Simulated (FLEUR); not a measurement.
**Collinear magnetic orders of CeS with FLEUR**

A self-consistent run ends on one state, which hangs on the start. Several orders of CeS are started in FLEUR and their energies compared.

Program: FLEUR MaX-R8.1. Level of theory: PBE with U = 6 eV on Ce f; all-electron FLAPW, Dirac cores, scalar-relativistic bands. Results are calculated unless marked as measured.

## 1. The starting structure

The structure is cubic, space group Fm-3m (No. 225). Conventional cell: a = 5.778 Å, b = 5.778 Å, c = 5.778 Å, α = 90.00°, β = 90.00°, γ = 90.00°. Nearest to Ce lie 6 S at 2.89 Å. Nearest to S lie 6 Ce at 2.89 Å. Farther neighbours and most contacts between anions are not listed.

As a file:

```cif
data_structure
_symmetry_space_group_name_H-M 'Fm-3m'
_symmetry_Int_Tables_number 225
_cell_length_a 5.7780
_cell_length_b 5.7780
_cell_length_c 5.7780
_cell_angle_alpha 90.000
_cell_angle_beta 90.000
_cell_angle_gamma 90.000
_cell_volume 192.90
loop_
_atom_site_label
_atom_site_type_symbol
_atom_site_symmetry_multiplicity
_atom_site_Wyckoff_symbol
_atom_site_fract_x
_atom_site_fract_y
_atom_site_fract_z
_atom_site_occupancy
Ce1 Ce 4 a 0.00000 0.00000 0.00000 1
S1 S 4 b 0.50000 0.00000 0.00000 1
```

## 2. Order 1, typed as ferro +

The parallel start is the test of whether parallel moments hold. The U counters the self-interaction that shrinks the moments of a localised shell.

The file n_mmp_mat seeds the f occupations with whole cubic orbitals by Hund's first rule, so that the U acts from the first pass. inpgen writes inp.xml from crystal.txt; cutoffs, mixing, functional, smearing and local orbitals are then set in the file. The k list default-1 (kpts.xml, not shown) is a Γ-centred 6×6×6 mesh; where the ranks do not divide the number of points, some are split in two of half the weight.

inp.xml

```
<?xml version="1.0" encoding="UTF-8" standalone="no"?>
<fleurInput fleurInputVersion="0.39">
   <comment>
      CeS
   </comment>
   <calculationSetup>
      <cutoffs Kmax="3.6" Gmax="10.8" GmaxXC="10.8" numbands="0"/>
      <scfLoop itmax="130" minDistance="0.0001" maxIterBroyd="15" imix="Anderson" alpha="0.05" precondParam="0.0" spinf="2.0" sdNocoIR="T"/>
      <coreElectrons ctail="T" frcor="F" kcrel="0" coretail_lmax="0"/>
      <xcFunctional name="pbe" relativisticCorrections="F"/>
      <magnetism jspins="2"/>
      <soc l_soc="F" theta="0.0" phi="0.0" spav="F"/>
      <expertModes spex="0" secvar="F"/>
      <geometryOptimization l_f="F" forcealpha="1.0" forcemix="BFGS" epsdisp="0.00001" epsforce="0.00001"/>
      <ldaU l_linMix="F" mixParam="0.05" spinf="1.0"/>
   </calculationSetup>
   <cell>
      <bzIntegration valenceElectrons="18.0" mode="hist" fermiSmearingEnergy="0.00183747">
         <kPointListSelection listName="default-1"/>
         <xi:include xmlns:xi="http://www.w3.org/2001/XInclude" href="kpts.xml"> </xi:include>
      </bzIntegration>
      <xi:include xmlns:xi="http://www.w3.org/2001/XInclude" href="sym.xml"> </xi:include>
      <bulkLattice scale="1.0">
         <bravaisMatrix>
            <row-1>    0.0000000000000000     5.4594187739693991     5.4594187739693991</row-1>
            <row-2>    5.4594187739693991     0.0000000000000000     5.4594187739693991</row-2>
            <row-3>    5.4594187739693991     5.4594187739693991     0.0000000000000000</row-3>
         </bravaisMatrix>
      </bulkLattice>
   </cell>
   <atomSpecies>
      <species name="Cerium (Ce1.000" element="Ce" atomicNumber="58">
         <mtSphere radius="2.8" gridPoints="925" logIncrement="0.014"/>
         <atomicCutoffs lmax="10" lnonsphr="8"/>
         <electronConfig flipSpins="F">
            <coreConfig>(1s1/2) (2s1/2) (2p1/2) (2p3/2) (3s1/2) (3p1/2) (3p3/2) (4s1/2) (3d3/2) (3d5/2) (4p1/2) (4p3/2) (4d3/2) (4d5/2)</coreConfig>
            <valenceConfig>(5s1/2) (5p1/2) (5p3/2) (6s1/2) (5d3/2) (5d5/2) (4f5/2) (4f7/2)</valenceConfig>
            <stateOccupation state="(5d3/2)" spinUp="0.2" spinDown="0.2"/>
            <stateOccupation state="(5d5/2)" spinUp="0.3" spinDown="0.3"/>
            <stateOccupation state="(4f5/2)" spinUp="0.4285714285714" spinDown="0.0"/>
            <stateOccupation state="(4f7/2)" spinUp="0.5714285714286" spinDown="0.0"/>
         </electronConfig>
         <energyParameters s="6" p="6" d="5" f="4"/>
         <ldaU l="3" U="6.0" J="0.0" l_amf="F"/>
         <lo type="SCLO" l="0" n="5" eDeriv="0"/>
         <lo type="SCLO" l="1" n="5" eDeriv="0"/>
      </species>
      <species name="Sulfur (S)" element="S" atomicNumber="16">
         <mtSphere radius="2.1" gridPoints="695" logIncrement="0.017"/>
         <atomicCutoffs lmax="8" lnonsphr="6"/>
         <electronConfig flipSpins="F">
            <coreConfig>(1s1/2) (2s1/2) (2p1/2) (2p3/2)</coreConfig>
            <valenceConfig>(3s1/2) (3p1/2) (3p3/2)</valenceConfig>
            <stateOccupation state="(3p1/2)" spinUp="0.666667" spinDown="0.666667"/>
            <stateOccupation state="(3p3/2)" spinUp="1.333333" spinDown="1.333333"/>
         </electronConfig>
         <energyParameters s="3" p="3" d="3" f="4"/>
      </species>
   </atomSpecies>
   <atomGroups>
      <atomGroup species="Cerium (Ce1.000">
         <relPos label="                   1">.0000000000 .0000000000 .0000000000</relPos>
         <force calculate="T" relaxXYZ="TTT"/>
      </atomGroup>
      <atomGroup species="Sulfur (S)">
         <relPos label="                   2">1.000/2.000 1.000/2.000 1.000/2.000</relPos>
         <force calculate="T" relaxXYZ="TTT"/>
      </atomGroup>
   </atomGroups>
   <output dos="F" band="F" slice="F">
      <bandDOS minEnergy="-.5*Htr" maxEnergy="0.5*Htr" sigma="0.015" storeEVData="T"/>
      <plotting iplot="0" polar="F">
         <plot TwoD="T" vec1="  1.0  0.0  0.0" vec2="  0.0  1.0  0.0" vec3="  0.0  0.0  1.0" zero="  0.0  0.0  0.0" file="plot"/>
      </plotting>
      <moessbauerParams electricFieldGradient="F" isomerShift="F" coreHyperfine="F" valenceHyperfine="F"/>
   </output>
</fleurInput>
```

crystal.txt

```
CeS
&input film=F cartesian=F /
0.00000000000  2.88900000000  2.88900000000
2.88900000000  0.00000000000  2.88900000000
2.88900000000  2.88900000000  0.00000000000
1.8897261246
1.0 1.0 1.0

2
58 0.00000000000  0.00000000000  0.00000000000 : 1.000
16 0.50000000000  0.50000000000  0.50000000000

&kpt div1=6 div2=6 div3=6 gamma=T /
```

Started as:

```sh
OMP_NUM_THREADS=1 inpgen -f crystal.txt > inpgen.log  # inp.xml is then edited as shown
OMP_NUM_THREADS=1 mpirun -n 4 fleur_MPI > fleur.log
```

Output:

```text
Welcome to FLEUR        (www.flapw.de)
      MaX-Release 8.1          (www.max-centre.eu)

 ========== k-point set info ==========
 Selected k-point list: default-1
 k-point list type: mesh
 6 x 6 x 6
 Number of k points: 16

 ------------Calculation Setup---------------------------
 Number of MPI-tasks      :            4
 Number of PE/node        :            4
 Number of OMP-threads    :            1
 k-points in parallel     :            4
 pe's per k-point         :            1
 No of k-point loops      :            4
 Eigenvalue solver        :       lapack
 Number of basis functions:          280
 Approximate size of matrices (H+S) per k-point:         0.001 GB
 --------------------------------------------------------
 Iteration:     1   Distance:      18.94664482 me/bohr^3
 Iteration:     2   Distance:      17.94075137 me/bohr^3
 Iteration:     3   Distance:       5.97153414 me/bohr^3
 Iteration:     4   Distance:       1.19834467 me/bohr^3
 Iteration:     5   Distance:       0.68066188 me/bohr^3
 Iteration:     6   Distance:       0.17500865 me/bohr^3
 Iteration:     7   Distance:       0.15087249 me/bohr^3
 Iteration:     8   Distance:       0.03022993 me/bohr^3
 Iteration:     9   Distance:       0.01110865 me/bohr^3
 Iteration:    10   Distance:       0.00400132 me/bohr^3
 Iteration:    11   Distance:       0.00123446 me/bohr^3
 Iteration:    12   Distance:       0.00117748 me/bohr^3
 Iteration:    13   Distance:       0.00020253 me/bohr^3
 Iteration:    14   Distance:       0.00003989 me/bohr^3

 ********************************************************************
 Run finished successfully
 Stop message:
   all done
 ********************************************************************

--- out.xml (last complete iteration) ---
<iteration numberForCurrentRun="   14" overallNumber="   14">
         [... left out ...]
         <bandgap value="0.0508009221" units="eV"/>
         <sumValenceSingleParticleEnergies value="-1.6576993084" units="Htr"/>
         <FermiEnergy value="0.3976219067" units="Htr"/>
         <valenceDensity>
            <mtCharges spin="1">
               <mtCharge atomType="1" total="5.3676267" s="1.0264447" p="2.8737151" d="0.4285120" f="1.0341966"/>
               <mtCharge atomType="2" total="2.1480116" s="0.7233994" p="1.3964208" d="0.0267185" f="0.0012217"/>
            </mtCharges>
            <mtCharges spin="2">
               <mtCharge atomType="1" total="4.3578614" s="1.0252542" p="2.8688626" d="0.4058008" f="0.0530803"/>
               <mtCharge atomType="2" total="2.1579167" s="0.7243309" p="1.4058683" d="0.0262886" f="0.0011944"/>
            </mtCharges>
            <spinDependentCharge spin="1" total="9.5160994" interstitial="2.0004612" mtSpheres="7.5156382"/>
            <spinDependentCharge spin="2" total="8.4839006" interstitial="1.9681224" mtSpheres="6.5157782"/>
            <totalCharge value="18.0000000000"/>
         </valenceDensity>
         [... left out ...]
         <allElectronCharges>
            <spinDependentCharge spin="1" total="37.5160994" interstitial="2.0005965" mtSpheres="35.5155028"/>
            <spinDependentCharge spin="2" total="36.4839006" interstitial="1.9682595" mtSpheres="34.5156411"/>
            <totalCharge value="73.9999999820"/>
         </allElectronCharges>
         <magneticMomentsInMTSpheres units="muBohr">
            <globalMagMoment atomType="1" vec="0.00000   0.00000   1.00977"/>
            <localMagMoment atomType="1" vec="0.00000   0.00000   1.00977"/>
            <globalMagMoment atomType="2" vec="0.00000   0.00000  -0.00991"/>
            <localMagMoment atomType="2" vec="0.00000   0.00000  -0.00991"/>
         </magneticMomentsInMTSpheres>
         <moessbauerParams unitsHFF="kG" unitsIS="e/bohr^3" unitsEFG="Htr/bohr^2">
         </moessbauerParams>
         <totalEnergy value="    -9264.6915077471" units="Htr">
            <sumOfEigenvalues value="    -5688.7420253253">
               <coreElectrons value="-5687.0843260169"/>
               <valenceElectrons value="-1.6576993084"/>
            </sumOfEigenvalues>
            <densityCoulombPotentialIntegral value="-15293.3894462678"/>
            <densityEffectivePotentialIntegral value="-15601.3858480251"/>
            <chargeDenXCDenIntegral value="-236.0710822642"/>
            <FockExchangeEnergyValence value="0.0000000000"/>
            <FockExchangeEnergyCore value="0.0000000000"/>
            <atomTypeDependentContributions atomType="1">
               <electronNucleiInteractionDifferentMTs value="10782.5227237349"/>
               <MadelungTerm value="-31.6806156234"/>
            </atomTypeDependentContributions>
            <atomTypeDependentContributions atomType="2">
               <electronNucleiInteractionDifferentMTs value="471.7278413583"/>
               <MadelungTerm value="-8.7436950981"/>
            </atomTypeDependentContributions>
            <dftUCorrection value="-0.1053507659"/>
            <tkbTimesEntropy value="0.0002024789"/>
            <freeEnergy value="-9264.6917102260"/>
            <extrapolationTo0K value="-9264.6916089865"/>
         </totalEnergy>
         <ldaUDensityMatrix>
            <densityMatrixFor spin="1" atomType="1" uIndex="1" l="3" U="6.00000000" J="0.00000000">
               (+0.01076,+0.00000) (+0.00000,+0.00000) (+0.00000,+0.00000) (+0.00000,+0.00000) (+0.00469,+0.00000) (+0.00000,+0.00000) (+0.00000,+0.00000)
               (+0.00000,+0.00000) (+0.49081,+0.00000) (+0.00000,+0.00000) (+0.00000,+0.00000) (+0.00000,+0.00000) (-0.48611,+0.00000) (+0.00000,+0.00000)
               (+0.00000,+0.00000) (+0.00000,+0.00000) (+0.00834,+0.00000) (+0.00000,+0.00000) (+0.00000,+0.00000) (+0.00000,+0.00000) (+0.00469,+0.00000)
               (+0.00000,+0.00000) (+0.00000,+0.00000) (+0.00000,+0.00000) (+0.01439,+0.00000) (+0.00000,+0.00000) (+0.00000,+0.00000) (+0.00000,+0.00000)
               (+0.00469,+0.00000) (+0.00000,+0.00000) (+0.00000,+0.00000) (+0.00000,+0.00000) (+0.00834,+0.00000) (+0.00000,+0.00000) (+0.00000,+0.00000)
               (+0.00000,+0.00000) (-0.48611,+0.00000) (+0.00000,+0.00000) (+0.00000,+0.00000) (+0.00000,+0.00000) (+0.49081,+0.00000) (+0.00000,+0.00000)
               (+0.00000,+0.00000) (+0.00000,+0.00000) (+0.00469,+0.00000) (+0.00000,+0.00000) (+0.00000,+0.00000) (+0.00000,+0.00000) (+0.01076,+0.00000)
            </densityMatrixFor>
            <densityMatrixFor spin="2" atomType="1" uIndex="1" l="3" U="6.00000000" J="0.00000000">
               (+0.00943,+0.00000) (+0.00000,+0.00000) (+0.00000,+0.00000) (+0.00000,+0.00000) (+0.00388,+0.00000) (+0.00000,+0.00000) (+0.00000,+0.00000)
               (+0.00000,+0.00000) (+0.00346,+0.00000) (+0.00000,+0.00000) (+0.00000,+0.00000) (+0.00000,+0.00000) (+0.00096,+0.00000) (+0.00000,+0.00000)
               (+0.00000,+0.00000) (+0.00000,+0.00000) (+0.00743,+0.00000) (+0.00000,+0.00000) (+0.00000,+0.00000) (+0.00000,+0.00000) (+0.00388,+0.00000)
               (+0.00000,+0.00000) (+0.00000,+0.00000) (+0.00000,+0.00000) (+0.01244,+0.00000) (+0.00000,+0.00000) (+0.00000,+0.00000) (+0.00000,+0.00000)
               (+0.00388,+0.00000) (+0.00000,+0.00000) (+0.00000,+0.00000) (+0.00000,+0.00000) (+0.00743,+0.00000) (+0.00000,+0.00000) (+0.00000,+0.00000)
               (+0.00000,+0.00000) (+0.00096,+0.00000) (+0.00000,+0.00000) (+0.00000,+0.00000) (+0.00000,+0.00000) (+0.00346,+0.00000) (+0.00000,+0.00000)
               (+0.00000,+0.00000) (+0.00000,+0.00000) (+0.00388,+0.00000) (+0.00000,+0.00000) (+0.00000,+0.00000) (+0.00000,+0.00000) (+0.00943,+0.00000)
            </densityMatrixFor>
         </ldaUDensityMatrix>
         <ldaUDensityMatrixConvergence>
            <distance spin="1" distance="0.000001"/>
            <distance spin="2" distance="0.000000"/>
         </ldaUDensityMatrixConvergence>
         <densityConvergence units="me/bohr^3">
            <chargeDensity spin="1" distance="0.0000337813"/>
            <chargeDensity spin="2" distance="0.0000167440"/>
            <overallChargeDensity distance="0.0000398939"/>
            <spinDensity distance="0.0000353772"/>
         </densityConvergence>
      </iteration>
```

Run time: 7.9 s. Hardware: 4 MPI ranks of Arm Neoverse V2, shared host; peak memory 0.23 GiB.

Numbers from this step:

| Property | Result |
| --- | --- |
| free energy | -252105.1046 eV |
| program's band gap on this mesh (in a metal only a level spacing) | 0.05080 eV |
| magnetization | 1.032 μB |
| final state | ferromagnetic |
| largest moment | 1.010 μB |

After 14 cycles the largest moment stands at 1.01 μB.

(Continued in part 2 of 3.)

[Logs and program files are shortened in this print: banners, set-up blocks, solver, clock and traceback lines can be left out without a mark of their own.]

[Logs are printed without paths, hosts, clocks, repeated set-up lines and the standing remarks that a program may print on its own settings, such as how far it seeks lower states.]

[Hosts, paths, dates, database ids (printed as entryN), source tags and the programs' standing remarks are cut or masked in the printed files.]

[Where a cell is said to come from a database of computed structures, the database is the Materials Project.]
